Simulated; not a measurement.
# Lattice dynamics of LaFeO3 (Pm-3m)

Task: relax LaFeO3 (Pm-3m), then find its harmonic phonons.

Program: an electronic-structure code. Level of theory: DFT PBEsol, scalar-relativistic, plane waves, PAW. Results are calculated unless marked as measured.

The database entry behind the starting cell is an old determination (1943), so it need not match the best structure at ambient conditions.

## Step 1: Starting point

The structure is cubic, space group Pm-3m (No. 221). The conventional cell has a = 3.890 Å, b = 3.890 Å, c = 3.890 Å, α = 90.00°, β = 90.00°, γ = 90.00°. Nearest to La lie 12 O at 2.75 Å. Nearest to Fe lie 6 O at 1.95 Å. Nearest to O lie 2 Fe at 1.95 Å and 4 La at 2.75 Å. Farther neighbours and most contacts between anions are not listed.

## Step 2: Rough relaxation

The start is far from rest, so a relaxation with loose tolerances brings it close first.

The input, input.yaml:

```yaml
crystal:
  lattice:
    - [3.89, 0.0, 0.0]
    - [0.0, 3.89, 0.0]
    - [0.0, 0.0, 3.89]
  atoms:
    - { symbol: La, position: [0.0, 0.0, 0.0] }
    - { symbol: Fe, position: [0.5, 0.5, 0.5], spin: 2.98 }
    - { symbol: O, position: [0.5, 0.5, 0.0] }
    - { symbol: O, position: [0.0, 0.5, 0.5] }
    - { symbol: O, position: [0.5, 0.0, 0.5] }
kpoints:
  mp_grid: { grid: [6, 6, 6] }
hamiltonian:
  xc: pbesol
scf:
  occupations: { method: gaussian, width: 0.1 }
output:
  forces: true
  stress: true
  eigenvalues: true
  populations: true
magnetization:
  spin_polarized: true
relax:
  adjacent_minimum: "off"
  f_tol: 0.05
  max_steps: 80
  cell: { stress_tol: 0.5 }
```

Started as:

```sh
> dft run input.yaml --threads 4 --pin off --max-ram 7168MiB --backend cpu --events-out ev --progress --plain --runs-dir out
```

Numbers of over 12 decimals in the logs are rounded to 6 here.

Log:

```text
The last accepted step is kept in <dir> (removed where the run ends without a failure and the disk answers)
La: projections on atomic orbitals take those of the free atom [Kr 4d10] 4f0 5s2 5p6 5d1 6s2, of charge +0.00 (hamiltonian.pseudopotentials.projection_atoms); the dataset's partial waves leave at most 1.9e-5 of an orbital's norm unspanned inside its sphere
[...]
- { symbol: O, position: [0, 0.500000, 0.500000] }
    - { symbol: O, position: [0.500000, 0, 0.500000] }
--- Löwdin populations: 5 sites ---
  site symbol       q [e]    m [muB]
     0     La     10.1424     0.0163
     1     Fe     14.8139     2.6251
     2      O      6.6299     0.1390
     3      O      6.6299     0.1390
     4      O      6.6299     0.1390
  spilling = 0.003421 (of n_electrons = 45.000000)
[key lines of the parts left out:]
SCF converged after 7 iterations
Magnetization: 3.0668 μB (24.0334 up, 20.9666 down)
Free energy (F): -12297.286564 eV
Fermi energy:    15.126013 eV
P = ⅓ Tr σ = -0.3332 GPa (-3.332 kbar)
```

The job ended after 36 s (4 threads of Arm Neoverse N1, shared host; peak memory 0.42 GiB; 58 s of CPU time).

Relaxation path:

```tsv
step	energy less that of the first step (eV)	largest force component (eV/Å)	pressure (GPa)	volume (Å³)
1	0.0000	0.0000	-9.37	58.86
2	-0.1101	0.0000	-2.20	56.27
3	-0.1176	0.0000	0.50	55.52
4	-0.1172	0.0000	0.01	55.65
5*	-0.1062	0.0000	-0.33	55.65
```

Relaxation steps marked * repeat the geometry before them on a plane-wave basis chosen anew for their cell, so energy and pressure can jump there.

Forces are held to the 48 operations that the run works with; a distortion that breaks them can't arise in this run.

```tsv
conventional cell, symmetrised	before	after	change
a (Å)	3.890	3.818	-1.9 %
b (Å)	3.890	3.818	-1.9 %
c (Å)	3.890	3.818	-1.9 %
volume (Å³/atom)	11.77	11.13	-5.5 %
```

The relaxed structure:

```xyz
5
Lattice="3.8179 0.0000 0.0000 0.0000 3.8179 0.0000 0.0000 0.0000 3.8179" Properties=species:S:1:pos:R:3 pbc="T T T"
La    0.0000    0.0000    0.0000
Fe    1.9090    1.9090    1.9090
O     1.9090    1.9090    0.0000
O     0.0000    1.9090    1.9090
O     1.9090    0.0000    1.9090
```

Numbers from this step:

```
magnetization          : 3.067 μB
absolute magnetization : 3.121 μB
site moments           : -6.35e-4, 2.505, 0.09200, 0.09200, 0.09200 μB
pressure               : -0.3332 GPa
volume per atom        : 11.13 Å³
gap on the k-mesh      : 0 eV
```

In this step the volume went from 11.77 to 11.13 Å³/atom.

## Step 3: Bringing the structure to rest

The cell and atoms are relaxed, since residual forces and stress would shift the frequencies.

The input, input.yaml:

```yaml
crystal:
  lattice:
    - [3.8179181303, 0.0, 0.0]
    - [0.0, 3.8179181303, 0.0]
    - [0.0, 0.0, 3.8179181303]
  atoms:
    - { symbol: La, position: [0.0, 0.0, 0.0] }
    - { symbol: Fe, position: [0.5, 0.5, 0.5], spin: 2.76 }
    - { symbol: O, position: [0.5, 0.5, 0.0] }
    - { symbol: O, position: [0.0, 0.5, 0.5] }
    - { symbol: O, position: [0.5, 0.0, 0.5] }
kpoints:
  mp_grid: { grid: [8, 8, 8] }
hamiltonian:
  xc: pbesol
scf:
  occupations: { method: gaussian, width: 0.1 }
output:
  forces: true
  stress: true
  eigenvalues: true
  populations: true
  write_density: true
  write_potential: true
  elf: true
  volumetric_format: npy
magnetization:
  spin_polarized: true
relax:
  adjacent_minimum: "off"
  f_tol: 0.005
  max_steps: 80
  cell: { stress_tol: 0.05 }
```

Log:

```text
[...]
Crystal: 5 atoms, lattice volume = 55.652 Å³
Basis set: ecut = 420 eV, 1045 PW (Γ), exchange–correlation on 54×54×54 points (8 copies of the dense FFT grid, shifted against one another)
Bands: 29, of which v1, the nominal top of the filled ones, is band 23 counted from 1 (22 counted from 0)
Symmetry: 48 space group operations
[...]
k-points: 35 of 512
[...]
Starting moments: Σ|m| = 2.76 μB on 1 of 5 sites
[...]
SCF iter   1: F=—  HF=-12296.626314 eV  |F-HF|=—  |Δ(HF+E_count)|=         —  Δρ=4.42e-2 (↑4.37e-2 ↓4.42e-2)  dr2=3.00e0  dr2_m=2.08e-1  M=2.879 μB ∫|m|=3.030 μB  β_m=0.30  ethr=3.10e-3  ⟨swp⟩=3.8  Hψ=7051  notcnv=0
[...]
SCF iter  14: F=-12297.322581 eV  HF=-12297.322581 eV  |F-HF|=2.18e-11  |Δ(HF+E_count)|=  3.64e-12  Δρ=1.14e-7 (↑7.46e-8 ↓1.14e-7)  dr2=1.91e-11  dr2_m=2.75e-13  M=2.841 μB ∫|m|=2.918 μB  ethr=1.00e-12  ⟨swp⟩=4.3  Hψ=8874  notcnv=0
SCF 1 converged in 14 iterations: F = -12297.322581 eV  dr2 = 1.91e-11
[...]
relax step   1: F+E_penalty+E_count = -12297.32258064 eV  Δ(F+E_penalty+E_count) = +0.000e0 eV  max|allowed force component| = 2.415e-28 eV/Å  Δτ_max = 0.0000 Å  P = -1.788 GPa  Ω = 55.652 Å³  (14 SCF iters, accepted)
Crystal: 5 atoms, lattice volume = 55.251 Å³
[...]
SCF iter   8: F=-12297.327051 eV  HF=-12297.327051 eV  |F-HF|=3.52e-7  |Δ(HF+E_count)|=   4.59e-7  Δρ=1.69e-5 (↑9.72e-6 ↓1.69e-5)  dr2=3.88e-7  dr2_m=8.60e-9  M=2.834 μB ∫|m|=2.909 μB  ethr=7.45e-10  ⟨swp⟩=7.3  Hψ=13117  notcnv=0
SCF 2 converged in 8 iterations: F = -12297.327051 eV  dr2 = 3.88e-7
relax step   2: F+E_penalty+E_count = -12297.32705053 eV  Δ(F+E_penalty+E_count) = -4.470e-3 eV  max|allowed force component| = 4.142e-30 eV/Å  Δτ_max = 0.0000 Å  P = -0.284 GPa  Ω = 55.251 Å³  energy of the carried Pulay correction = +1.867e-3 eV  (8 SCF iters, dr2 threshold 5.00e-7 eV, accepted)
Crystal: 5 atoms, lattice volume = 55.176 Å³
[...]
SCF iter   6: F=-12297.327469 eV  HF=-12297.327469 eV  |F-HF|=5.08e-8  |Δ(HF+E_count)|=   7.95e-8  Δρ=5.12e-6 (↑4.60e-6 ↓5.12e-6)  dr2=6.91e-8  dr2_m=1.22e-9  M=2.833 μB ∫|m|=2.908 μB  ethr=4.40e-10  ⟨swp⟩=7.3  Hψ=13165  notcnv=0
SCF 3 converged in 6 iterations: F = -12297.327469 eV  dr2 = 6.91e-8
relax step   3: F+E_penalty+E_count = -12297.32746906 eV  Δ(F+E_penalty+E_count) = -4.185e-4 eV  max|allowed force component| = 1.893e-29 eV/Å  Δτ_max = 0.0000 Å  P = +0.000 GPa  Ω = 55.176 Å³  energy of the carried Pulay correction = +2.218e-3 eV  (6 SCF iters, dr2 threshold 2.02e-7 eV, accepted)
[...]
relax step   4: F+E_penalty+E_count = -12297.32558607 eV  Δ(F+E_penalty+E_count) = +1.883e-3 eV  max|allowed force component| = 1.319e-29 eV/Å  Δτ_max = 0.0000 Å  P = -0.066 GPa  Ω = 55.176 Å³  stress off target by 6.57e-2 GPa  SCF on the basis re-selected at this cell (its energy is not comparable with the rows above)  (8 SCF iters)
[...]
relax step   5: F+E_penalty+E_count = -12297.32566981 eV  Δ(F+E_penalty+E_count) = -8.374e-5 eV  max|allowed force component| = 1.365e-29 eV/Å  Δτ_max = 0.0000 Å  P = -0.000 GPa  Ω = 55.159 Å³  energy of the carried Pulay correction = +8.017e-5 eV  (6 SCF iters, dr2 threshold 1.08e-8 eV, accepted)
[...]
SCF iter   6: F=-12297.325540 eV  HF=-12297.325540 eV  |F-HF|=4.18e-11  |Δ(HF+E_count)|=  1.27e-11  Δρ=1.92e-7 (↑9.16e-8 ↓1.92e-7)  dr2=4.74e-11  dr2_m=1.82e-12  M=2.833 μB ∫|m|=2.907 μB  ethr=1.00e-12  ⟨swp⟩=4.8  Hψ=9140  notcnv=0
SCF 6 converged in 6 iterations: F = -12297.325540 eV  dr2 = 4.74e-11
relax step   6: F+E_penalty+E_count = -12297.32553994 eV  Δ(F+E_penalty+E_count) = +1.299e-4 eV  max|allowed force component| = 2.330e-29 eV/Å  Δτ_max = 0.0000 Å  P = -0.001 GPa  Ω = 55.159 Å³  stress off target by 1.49e-3 GPa  SCF on the basis re-selected at this cell (its energy is not comparable with the rows above)  (6 SCF iters)
[...]
SCF converged after 6 iterations
Magnetization: 2.8328 μB (23.9164 up, 21.0836 down)
Absolute magnetization: 2.9123 μB (∫|ρ↑−ρ↓|, with the PAW one-centre terms)
[...]
Per-site moments (μB) at R_I (Å): [(-0.000434764, 1.110317), (2.332872, 0.785113), (0.079011, 0.785113), (0.079011, 0.785113), (0.079011, 0.785113)]
Free energy (F): -12297.325540 eV
[...]
Internal energy: -12297.321613 eV  (E = F + TS)
E sigma→0 (E₀):  -12297.323576 eV
Entropy (-TS):   -0.003927 eV (-0.785 meV/atom)
Fermi energy:    15.228575 eV
[...]
--- Stress (GPa, compression-positive) ---
       -0.001494       0.000000      -0.000000
        0.000000      -0.001494       0.000000
       -0.000000       0.000000      -0.001494
  P = ⅓ Tr σ = -0.0015 GPa (-0.015 kbar)
--- Band table (eV; the first three rows and the last of 70) ---
  k-point 0 ↑: bands = [... 19 lower, 11.6812, 12.5267, 12.5267, 12.5267, 13.1467, 13.1467, 16.2577, 16.2577, ... 2 higher]
  k-point 1 ↑: bands = [... 19 lower, 11.9262, 11.9262, 12.6578, 12.6578, 13.1518, 13.8726, 16.4881, 16.5587, ... 2 higher]
  k-point 2 ↑: bands = [... 19 lower, 11.9105, 11.9105, 13.0852, 13.0852, 13.1590, 14.6959, 16.9239, 17.1257, ... 2 higher]
  k-point 34 ↓: bands = [... 19 lower, 12.7384, 16.0879, 16.0879, 16.0879, 17.3911, 17.3911, 17.3911, 17.5838, ... 2 higher]
--- Relaxed structure (4 steps of the walk, 4 accepted, 2 SCFs on fresh bases) ---
[...]
cell:  # Å, volume = 55.1587 Å³
    - [3.806607, 0, 0]
    - [0, 3.806607, 0]
    - [0, 0, 3.806607]
  atoms:
    - { symbol: La, position: [0, 0, 0] }
    - { symbol: Fe, position: [0.5, 0.5, 0.5] }
    - { symbol: O, position: [0.5, 0.5, 0] }
    - { symbol: O, position: [0, 0.5, 0.5] }
    - { symbol: O, position: [0.5, 0, 0.5] }
--- Löwdin populations: 5 sites ---
  site symbol       q [e]    m [muB]
     0     La     10.1515     0.0168
     1     Fe     14.8472     2.4467
     2      O      6.6168     0.1210
     3      O      6.6168     0.1210
     4      O      6.6168     0.1210
  spilling = 0.003357 (of n_electrons = 45.000000)
```

Wall time 60 s (4 threads); peak memory 0.46 GiB; 2 min of CPU time.

Relaxation path:

```tsv
step	energy less that of the first step (eV)	largest force component (eV/Å)	pressure (GPa)	volume (Å³)
1	0.0000	0.0000	-1.79	55.65
2	-0.0045	0.0000	-0.28	55.25
3	-0.0049	0.0000	0.00	55.18
4*	-0.0030	0.0000	-0.07	55.18
5	-0.0031	0.0000	0.00	55.16
6*	-0.0030	0.0000	0.00	55.16
```

Relaxation steps marked * repeat the geometry before them on a plane-wave basis chosen anew for their cell, so energy and pressure can jump there.

The run keeps the 48 symmetry operations that it works with, so distortions that break them were not tested.

```tsv
conventional cell, symmetrised	before	after	change
a (Å)	3.818	3.807	-0.3 %
b (Å)	3.818	3.807	-0.3 %
c (Å)	3.818	3.807	-0.3 %
volume (Å³/atom)	11.13	11.03	-0.9 %
```

The relaxed structure:

```cif
data_structure
_symmetry_space_group_name_H-M 'P 1'
_symmetry_Int_Tables_number 1
_cell_length_a 3.8066
_cell_length_b 3.8066
_cell_length_c 3.8066
_cell_angle_alpha 90.000
_cell_angle_beta 90.000
_cell_angle_gamma 90.000
_cell_volume 55.16
loop_
_atom_site_label
_atom_site_type_symbol
_atom_site_fract_x
_atom_site_fract_y
_atom_site_fract_z
_atom_site_occupancy
La1 La 0.00000 0.00000 0.00000 1
Fe2 Fe 0.50000 0.50000 0.50000 1
O3 O 0.50000 0.50000 0.00000 1
O4 O 0.00000 0.50000 0.50000 1
O5 O 0.50000 0.00000 0.50000 1
```

This step gave:

| Property | Result |
| --- | --- |
| magnetization | 2.833 μB |
| absolute magnetization | 2.912 μB |
| site moments | -4.35e-4, 2.333, 0.07901, 0.07901, 0.07901 μB |
| pressure | -0.001494 GPa |
| volume per atom | 11.03 Å³ |

Spin density in the ac plane at fractional y = 0.500, with atoms of Fe and O within 0.2 Å of it.

Ten even steps from '_' (0.0 e/Å³) to '@' (5.9 e/Å³), each cell a mean:
```
____________________________
____________________________
____________________________
____________________________
____________....____________
__________..==++--__________
__________::**@@++..________
__________..==**==..________
____________..::..__________
____________________________
____________________________
____________________________
____________________________
____________________________
```
Columns run along a (3.8 Å), rows up along c (3.8 Å). Atoms in or near the plane, at fractional coordinates: Fe at (0.50, 0.50), O at (0.50, 0.00), O at (0.00, 0.50).

ELF in the ac plane at fractional y = 0.500, with atoms of Fe and O within 0.2 Å of it. It is the smooth field of the valence electrons, not physical close to the nuclei.

Values, 14 rows by 14 columns, each cell a mean:
```
0.03 0.04 0.12 0.41 0.72 0.80 0.66 0.52 0.71 0.80 0.65 0.30 0.07 0.04
0.09 0.07 0.08 0.24 0.55 0.76 0.78 0.76 0.78 0.71 0.46 0.17 0.07 0.07
0.36 0.27 0.13 0.11 0.24 0.42 0.52 0.55 0.50 0.37 0.19 0.10 0.17 0.30
0.71 0.62 0.36 0.15 0.11 0.15 0.18 0.18 0.17 0.13 0.11 0.19 0.46 0.65
0.81 0.79 0.62 0.27 0.14 0.25 0.36 0.38 0.34 0.20 0.13 0.37 0.71 0.80
0.62 0.73 0.74 0.37 0.18 0.45 0.67 0.74 0.63 0.34 0.17 0.50 0.78 0.71
0.33 0.60 0.76 0.40 0.20 0.51 0.78 0.86 0.74 0.38 0.18 0.55 0.76 0.52
0.54 0.70 0.75 0.38 0.19 0.47 0.71 0.78 0.67 0.36 0.18 0.52 0.78 0.66
0.79 0.80 0.68 0.31 0.15 0.33 0.47 0.51 0.45 0.25 0.15 0.42 0.76 0.80
0.76 0.69 0.44 0.18 0.11 0.15 0.19 0.20 0.18 0.14 0.11 0.24 0.55 0.72
0.48 0.37 0.18 0.11 0.18 0.31 0.38 0.40 0.37 0.27 0.15 0.11 0.24 0.41
0.15 0.11 0.08 0.18 0.44 0.68 0.75 0.76 0.74 0.62 0.36 0.13 0.08 0.12
0.04 0.05 0.11 0.37 0.69 0.80 0.70 0.60 0.73 0.79 0.62 0.27 0.07 0.04
0.03 0.04 0.15 0.48 0.76 0.79 0.54 0.33 0.62 0.81 0.71 0.36 0.09 0.03
```
Columns run along a (3.8 Å), rows up along c (3.8 Å). Atoms in or near the plane, at fractional coordinates: Fe at (0.50, 0.50), O at (0.50, 0.00), O at (0.00, 0.50).

Valence density in the ac plane at fractional y = 0.500, with atoms of Fe and O within 0.2 Å of it. It is the smooth field of the valence electrons, not physical close to the nuclei.

Ten steps, logarithmic in the rise over the least value, from '0' (0 e/Å³) to '9' (31 e/Å³), each cell a mean:
```
00012466532000
00001345421000
00001223211000
21101122211112
43211355531123
65323688752245
66423799852356
65423689852246
54212467631234
22111233311112
11001122210001
00001244321000
00012456531000
00012566642000
```
Columns run along a (3.8 Å), rows up along c (3.8 Å). Atoms in or near the plane, at fractional coordinates: Fe at (0.50, 0.50), O at (0.50, 0.00), O at (0.00, 0.50).

In this step the volume went from 11.13 to 11.03 Å³/atom.

## Step 4: Relaxing to small forces for the phonons

Phonons need a cell at rest on their own settings, so the relaxation is repeated with tight tolerances on forces and stress on the k mesh and occupations of the first response run.

The input, input.yaml:

```yaml
crystal:
  lattice:
    - [3.806607085, 0.0, 0.0]
    - [0.0, 3.806607085, 0.0]
    - [0.0, 0.0, 3.806607085]
  atoms:
    - { symbol: La, position: [0.0, 0.0, 0.0] }
    - { symbol: Fe, position: [0.5, 0.5, 0.5], spin: 2.57 }
    - { symbol: O, position: [0.5, 0.5, 0.0] }
    - { symbol: O, position: [0.0, 0.5, 0.5] }
    - { symbol: O, position: [0.5, 0.0, 0.5] }
kpoints:
  mp_grid: { grid: [8, 8, 8] }
hamiltonian:
  xc: pbesol
scf:
  occupations: { method: gaussian, width: 0.15 }
output:
  forces: true
  stress: true
  eigenvalues: true
  populations: true
magnetization:
  spin_polarized: true
relax:
  adjacent_minimum: "off"
  f_tol: 0.001
  max_steps: 60
  cell: { stress_tol: 0.01 }
```

Log:

```text
[...]
Crystal: 5 atoms, lattice volume = 55.159 Å³
Basis set: ecut = 420 eV, 1045 PW (Γ), exchange–correlation on 54×54×54 points (8 copies of the dense FFT grid, shifted against one another)
Bands: 29, of which v1, the nominal top of the filled ones, is band 23 counted from 1 (22 counted from 0)
Symmetry: 48 space group operations
[...]
- { symbol: O, position: [0, 0.500000, 0.500000] }
    - { symbol: O, position: [0.500000, 0, 0.500000] }
--- Löwdin populations: 5 sites ---
  site symbol       q [e]    m [muB]
     0     La     10.1515     0.0169
     1     Fe     14.8483     2.4369
     2      O      6.6164     0.1197
     3      O      6.6164     0.1197
     4      O      6.6164     0.1197
  spilling = 0.003354 (of n_electrons = 45.000000)
[key lines of the parts left out:]
SCF converged after 6 iterations
Magnetization: 2.8191 μB (23.9095 up, 21.0905 down)
Free energy (F): -12297.328955 eV
Fermi energy:    15.221142 eV
P = ⅓ Tr σ = -0.0073 GPa (-0.073 kbar)
```

Run time: 26 s. Hardware: 4 threads; peak memory 0.46 GiB.

Little changed from the start: no atom moved by 0.005 Å and no cell edge by 0.1 %.

This step gave:

```yaml
magnetization: 2.819 μB
absolute_magnetization: 2.899 μB
site_moments: -4.78e-4, 2.323, 0.07799, 0.07799, 0.07799 μB
pressure: -0.007337 GPa
```

The forces vanish by symmetry and the pressure is -0.007 GPa, within the tolerances set. The cell now holds 11.03 Å³/atom.

[end of part 1 of 2]

[Logs are printed without paths, hosts, clocks, repeated set-up lines and the standing remarks that a program may print on its own settings, such as how far it seeks lower states.]

[Hosts, paths, dates, database ids (printed as entryN), source tags and the programs' standing remarks are cut or masked in the printed files.]
